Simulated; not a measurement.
# SiO2 (Quartz, P3_121): phonons and vibrational spectra, part 2 of 2

Task: relax SiO2 (Quartz, P3_121), then find its harmonic phonons.

DFT PBE, scalar-relativistic, plane waves, PAW; PAW set soft_1.

So far. Step 3 (Relaxing to small forces for the phonons): The largest force component left is 0.38 meV/Å and the pressure is 0.005 GPa, within the tolerances set. The cell now holds 13.37 Å³/atom. The relaxed cell has a = 5.022, c = 5.510 Å (conventional setting).

## (4) Modes at Γ

The zone centre is the only wavevector solved here; it holds the modes that light can see, as far as symmetry allows. The response to a homogeneous field gives the Born charges and the dielectric tensor.

File input.yaml:

```yaml
crystal:
  lattice:
    - [5.0217182311, 0.0, 0.0]
    - [-2.5108591156, 4.3489355587, 0.0]
    - [0.0, 0.0, 5.5101572042]
  atoms:
    - { symbol: Si, position: [0.5233784777, 0.0, 0.3333333333] }
    - { symbol: Si, position: [0.0, 0.5233784777, 0.6666666667] }
    - { symbol: Si, position: [0.4766215223, 0.4766215223, 0.0] }
    - { symbol: O, position: [0.1588802292, 0.4144768297, 0.8719740298] }
    - { symbol: O, position: [0.5855231703, 0.7444033995, 0.2053073631] }
    - { symbol: O, position: [0.2555966005, 0.8411197708, 0.5386406965] }
    - { symbol: O, position: [0.4144768297, 0.1588802292, 0.1280259702] }
    - { symbol: O, position: [0.7444033995, 0.5855231703, 0.7946926369] }
    - { symbol: O, position: [0.8411197708, 0.2555966005, 0.4613593035] }
kpoints:
  mp_grid: { grid: [6, 6, 4] }
hamiltonian:
  xc: pbe
  pseudopotentials: { kind: paw, paw: { folder: soft_1 } }
scf:
  occupations: { method: fixed }
output:
  eigenvalues: true
phonons:
  method: dfpt
  dielectric: true
  rigid_motions: translations
```

Command:

```console
> dft run input.yaml --threads 4 --pin off --max-ram 8192MiB --backend cpu --events-out ev --progress --plain --runs-dir out
```

Numbers of over 12 decimals in the logs are rounded to 6 here.

Output:

```text
[...]
Crystal: 9 atoms, lattice volume = 120.337 Å³
Basis set: ecut = 420 eV, 2365 PW (Γ), exchange–correlation on 72×72×96 points (8 copies of the dense FFT grid, shifted against one another)
Bands: 33, of which v1, the nominal top of the filled ones, is band 24 counted from 1 (23 counted from 0)
Symmetry: 6 space group operations
k-points: 76 of 144 (irreducible under 1 space group operation, time reversal used)
[...]
SCF iter   1: F=—  HF=-5327.189267 eV  |F-HF|=—  |Δ(HF+E_count)|=         —  Δρ=1.28e-1  dr2=1.79e1  ethr=3.10e-3  ⟨swp⟩=5.0  Hψ=10663  notcnv=0  defer=477
[...]
SCF iter   9: F=-5322.265408 eV  HF=-5322.265408 eV  |F-HF|=1.25e-10  |Δ(HF+E_count)|=   9.65e-9  Δρ=2.97e-7  dr2=9.11e-11  ethr=1.00e-12  ⟨swp⟩=17.2  Hψ=21765  notcnv=0
SCF 1 converged in 9 iterations: F = -5322.265408 eV  dr2 = 9.11e-11
[...]
DFPT response loops at Γ: preconditioner auto → none (the input reference at scf.mixing.eps_inf says where Resta's filter doesn't serve); β = 0.50; Broyden in place of MSR1
SCF converged after 9 iterations
Free energy (F): -5322.265408 eV
[...]
Internal energy: -5322.265408 eV  (E = F + TS)
E sigma→0 (E₀):  -5322.265408 eV
Fermi energy:    1.960002 eV
[...]
--- Band table (eV; the first three rows and the last of 76) ---
  k-point 0: bands = [... 20 lower, 1.0149, 1.4623, 1.6307, 1.6307, 7.6437, 11.0511, 11.0511, 11.3107, ... 5 higher]
  k-point 1: bands = [... 20 lower, 0.9689, 1.5859, 1.6962, 1.8898, 8.2215, 10.7835, 10.9405, 10.9705, ... 5 higher]
  k-point 2: bands = [... 20 lower, 0.8321, 1.8329, 1.8329, 1.8372, 9.5401, 9.5401, 10.7576, 11.5420, ... 5 higher]
  k-point 75: bands = [... 20 lower, 1.1196, 1.1995, 1.3656, 1.7551, 10.3552, 10.9187, 11.3718, 11.5443, ... 5 higher]
--- Phonons (Γ-DFPT): 6 representative perturbations + reference, on 76 of 144 k-points (Σ response iterations 23) ---
  k mesh reduced under 1 symmetry operation, with k and −k counted as one. Each operation leaves every solved perturbation unchanged. A smaller set is not considered because the run solves the response to a homogeneous field
  ASR residual: 1.613e-4 → 0.000e0 eV/Å²; symmetrization residual: 5.634e-5 eV/Å²
  ASR residual per site (eV/Å²): 9.04e-5 8.85e-5 8.85e-5 1.61e-4 1.33e-4 1.40e-4 1.40e-4 1.61e-4 1.33e-4
  Γ frequencies (cm⁻¹): 0.00 0.00 0.00 113.65 113.65 160.91 245.50 245.50 339.06 349.26 372.71 372.71 413.97 413.97 431.20 452.84 660.99 660.99 747.34 759.31 759.31 1029.72 1029.72 1035.32 1047.45 1131.99 1131.99
  ε∞ (high-frequency dielectric tensor):
        2.425360     0.000000     0.000000
        0.000000     2.425360     0.000000
        0.000000     0.000000     2.454155
  ε⁰ (static dielectric tensor: ions relaxed, cell fixed):
        4.564839     0.000000     0.000000
        0.000000     4.564839     0.000000
        0.000000     0.000000     4.794614
  ε⁰ − ε∞ (ionic part):
        2.139479     0.000000     0.000000
        0.000000     2.139479     0.000000
        0.000000     0.000000     2.340459
  softest optical mode at Γ: 113.65 cm⁻¹; the repairs (sum rule, projections) moved no ω² at Γ by more than (5.40 cm⁻¹)²
  Born effective charges Z* (e; rows j = field, columns β = displacement):
    site 0:
         3.01358   -0.00000    0.00000
        -0.00000    3.71942   -0.27156
        -0.00000    0.23252    3.47538
    site 1:
         3.54296    0.30564    0.23518
         0.30564    3.19004    0.13578
        -0.20137   -0.11626    3.47538
    site 2:
         3.54296   -0.30564   -0.23518
        -0.30564    3.19004    0.13578
         0.20137   -0.11626    3.47538
    site 3:
        -2.32684    0.06874   -0.86261
         0.02279   -1.03966    0.05202
        -0.86716    0.11198   -1.73769
    site 4:
        -1.32182    0.55746    0.38626
         0.51151   -2.04468   -0.77305
         0.33661   -0.80697   -1.73769
    site 5:
        -1.40109   -0.55728    0.47635
        -0.60322   -1.96541    0.72103
         0.53055    0.69500   -1.73769
    site 6:
        -1.40109    0.55728   -0.47635
         0.60322   -1.96541    0.72103
        -0.53055    0.69500   -1.73769
    site 7:
        -2.32684   -0.06874    0.86261
        -0.02279   -1.03966    0.05202
         0.86716    0.11198   -1.73769
    site 8:
        -1.32182   -0.55746   -0.38626
        -0.51151   -2.04468   -0.77305
        -0.33661   -0.80697   -1.73769
  Z* charge neutrality: 2.139e-5 e pre-enforcement
  k-mesh period / interband length: 22.0 Å / 0.96 Å = 22.87 at k = (0.0000, 0.0000, 0.0000), direct gap 6.013 eV — 14 or more, which is no proof of convergence
  optical modes at Γ without the LO–TO term, one row a degenerate level:
      ω (cm⁻¹)  modes    IR ((D/Å)²/amu)
        113.65      2             0.0015
        160.91      1             0.0000
        245.50      2             0.2663
        339.06      1             0.0000
[...]
optical modes at Γ + LO–TO along q̂ = [1.0000, 0.0000, 0.0000]:
      ω (cm⁻¹)  modes    IR ((D/Å)²/amu)
[...]
optical modes at Γ + LO–TO along q̂ = [0.0000, 1.0000, 0.0000]:
      ω (cm⁻¹)  modes    IR ((D/Å)²/amu)
[...]
optical modes at Γ + LO–TO along q̂ = [0.0000, 0.0000, 1.0000]:
      ω (cm⁻¹)  modes    IR ((D/Å)²/amu)
[...]
369.66      1             0.7822
        372.71      2             5.3222
        413.97      2            17.3655
        431.20      1             0.0000
        510.64      1             5.7177
        660.99      2             0.6977
        754.12      1             0.9896
        759.31      2             6.9334
       1029.72      2            88.1516
       1047.45      1             0.0000
       1131.99      2             0.6197
       1201.55      1            55.1493
```

Wall time 2.9 min (4 threads of Intel Xeon at 2.50GHz (Skylake/Cascade Lake), shared host); peak memory 1.4 GiB; 10 min of CPU time.

This step gave:

```yaml
sum_rule_residual_before_enforcement: 1.61e-4 eV/Å²
miss_of_the_charge_sum_rule: 2.14e-5 e
point_group: 32
highest_optical_mode_at_the_zone_centre_no_lo_to_term: 1132 cm⁻¹
lowest_optical_zone_centre_mode: 113.7 cm⁻¹
mean_high_frequency_dielectric_constant: 2.435
largest_born_charge_third_of_the_trace: 3.403 e
mean_static_dielectric_constant: 4.641
top_of_the_zone_centre_spectrum_with_the_field: 1202 cm⁻¹
```

Without the LO-TO term. Patterns of degenerate modes are one choice out of their space. Modes at Γ, with each element's share of the kinetic energy:

| mode | frequency (cm⁻¹) | symmetry | Si % | O % |
| --- | --- | --- | --- | --- |
| 1 | 0.0 | acoustic | 47 | 53 |
| 2 | 0.0 | acoustic | 47 | 53 |
| 3 | 0.0 | acoustic | 47 | 53 |
| 4 | 113.7 | E | 5 | 95 |
| 5 | 113.7 | E | 5 | 95 |
| 6 | 160.9 | A1 | 15 | 85 |
| 7 | 245.5 | E | 9 | 91 |
| 8 | 245.5 | E | 9 | 91 |
| 9 | 339.1 | A1 | 59 | 41 |
| 10 | 349.3 | A2 | 11 | 89 |
| 11 | 372.7 | E | 23 | 77 |
| 12 | 372.7 | E | 23 | 77 |
| 13 | 414.0 | E | 22 | 78 |
| 14 | 414.0 | E | 22 | 78 |
| 15 | 431.2 | A1 | 5 | 95 |
| 16 | 452.8 | A2 | 23 | 77 |
| 17 | 661.0 | E | 74 | 26 |
| 18 | 661.0 | E | 74 | 26 |
| 19 | 747.3 | A2 | 95 | 5 |
| 20 | 759.3 | E | 82 | 18 |
| 21 | 759.3 | E | 82 | 18 |
| 22 | 1029.7 | E | 24 | 76 |
| 23 | 1029.7 | E | 24 | 76 |
| 24 | 1035.3 | A2 | 24 | 76 |
| 25 | 1047.5 | A1 | 22 | 78 |
| 26 | 1132.0 | E | 14 | 86 |
| 27 | 1132.0 | E | 14 | 86 |

Displacements in mode 4 (113.7 cm⁻¹), the largest set to 1:
```
Si1  0.02 -0.28 -0.09
Si2 -0.24  0.11  0.05
Si3  0.22  0.14  0.04
O4   0.00  0.81  0.19
O5   0.40 -0.54  0.77
O6  -0.97 -0.21 -0.96
O7   1.00 -0.11 -0.89
O8  -0.12  0.74  0.03
O9  -0.30 -0.65  0.86
```

Displacements in mode 26 (1132.0 cm⁻¹), the largest set to 1:
```
Si1  0.00  0.00 -0.01
Si2 -0.11 -0.06  0.58
Si3 -0.11  0.06 -0.58
O4   0.02  0.05  0.00
O5  -0.45  1.00  0.82
O6   0.61  0.93 -0.82
O7   0.62 -0.94  0.83
O8   0.04 -0.04 -0.02
O9  -0.44 -0.99 -0.81
```

Optical modes at the zone centre, without and with the macroscopic field of the longitudinal modes; each column is sorted by frequency, so a row need not hold one and the same mode. Modes with and without the field, by row:

| rank among optical modes | no field (cm⁻¹) | q along (1, 0, 0) (cm⁻¹) | q along (0, 0, 1) (cm⁻¹) |
| --- | --- | --- | --- |
| 1 | 113.7 | 113.7 | 113.7 |
| 2 | 113.7 | 113.7 | 113.7 |
| 3 | 160.9 | 160.9 | 160.9 |
| 4 | 245.5 | 245.5 | 245.5 |
| 5 | 245.5 | 246.4 | 245.5 |
| 6 | 339.1 | 339.1 | 339.1 |
| 7 | 349.3 | 349.3 | 369.7 |
| 8 | 372.7 | 372.7 | 372.7 |
| 9 | 372.7 | 379.6 | 372.7 |
| 10 | 414 | 414 | 414 |
| 11 | 414 | 431.2 | 414 |
| 12 | 431.2 | 452.8 | 431.2 |
| 13 | 452.8 | 472.1 | 510.6 |
| 14 | 661 | 661 | 661 |
| 15 | 661 | 662.4 | 661 |
| 16 | 747.3 | 747.3 | 754.1 |
| 17 | 759.3 | 759.3 | 759.3 |
| 18 | 759.3 | 770.5 | 759.3 |
| 19 | 1030 | 1030 | 1030 |
| 20 | 1030 | 1035 | 1030 |
| 21 | 1035 | 1048 | 1048 |
| 22 | 1048 | 1130 | 1132 |
| 23 | 1132 | 1132 | 1132 |
| 24 | 1132 | 1193 | 1202 |

Born charge (rows field, columns displacement) (e), principal values of the symmetric part by kind of site:

| atom | atoms with these values | low | middle | high | mean |
| --- | --- | --- | --- | --- | --- |
| Si1 | 3 | 3.01 | 3.47 | 3.72 | 3.40 |
| O4 | 6 | -2.95 | -1.13 | -1.02 | -1.70 |

In full for Si1:

```
 3.01  0.00  0.00
 0.00  3.72 -0.27
 0.00  0.23  3.48
```

High-frequency dielectric tensor:

```
2.43 0.00 0.00
0.00 2.43 0.00
0.00 0.00 2.45
```

Static dielectric tensor (ions relaxed, fixed cell):

```
4.56 0.00 0.00
0.00 4.56 0.00
0.00 0.00 4.79
```

Transverse modes. Infrared lines, with heights relative to the strongest:

| position (cm⁻¹) | label | relative intensity |
| --- | --- | --- |
| 114 | E | 0.0 |
| 161 | A1 | 0.0 |
| 246 | E | 0.3 |
| 339 | A1 | 0.0 |
| 349 | A2 | 5.5 |
| 373 | E | 6.0 |
| 414 | E | 20 |
| 431 | A1 | 0.0 |
| 453 | A2 | 11 |
| 661 | E | 0.8 |
| 747 | A2 | 2.2 |
| 759 | E | 7.9 |
| 1030 | E | 100 |
| 1035 | A2 | 53 |
| 1047 | A1 | 0.0 |
| 1132 | E | 0.7 |

Before it was imposed, the acoustic sum rule was missed by 1.6e-4 eV/Å² and the charge sum rule by 2.1e-5 e. Small misses are needed for a sound result but don't prove that mesh and cutoff are converged. The lowest optical mode is real, 114 cm⁻¹.

## (5) Outcome

```
space group after relaxation (within 0.01 Å)            : P3_121
volume per atom                                         : 13.4 Å³
gap on the k-mesh                                       : 5.68 eV
highest optical mode at the zone centre (no LO-TO term) : 1132 cm⁻¹
top of the zone-centre spectrum with the field          : 1202 cm⁻¹
lowest optical zone-centre mode                         : 114 cm⁻¹
mean high-frequency dielectric constant                 : 2.44
mean static dielectric constant                         : 4.64
largest Born charge (third of the trace)                : 3.40 e
imaginary modes at Γ (the only wavevector solved)       : none
```

In words: The structure is stable against zone-centre distortions, since no mode there is imaginary; other wavevectors were not solved, so zone-boundary instabilities are untested. Without the field, the optical modes at Γ span 114 to 1132 cm⁻¹. No dispersion was computed. The highest mode in this list at Γ, 1132.0 cm⁻¹, is mostly motion of O (86 % of the kinetic energy). With the macroscopic field of the longitudinal modes the top of the zone-centre spectrum lies at 1202 cm⁻¹, against 1132 cm⁻¹ without it. Lattice motion raises the mean dielectric constant from 2.435 to 4.641. The strongest infrared line is at 1030 cm⁻¹. These are harmonic frequencies at zero temperature: anharmonic shifts, linewidths and thermal expansion are left out.

[Logs are printed without paths, hosts, clocks, repeated set-up lines and the standing remarks that a program may print on its own settings, such as how far it seeks lower states.]

[Hosts, paths, dates, database ids (printed as entryN), source tags and the programs' standing remarks are cut or masked in the printed files.]
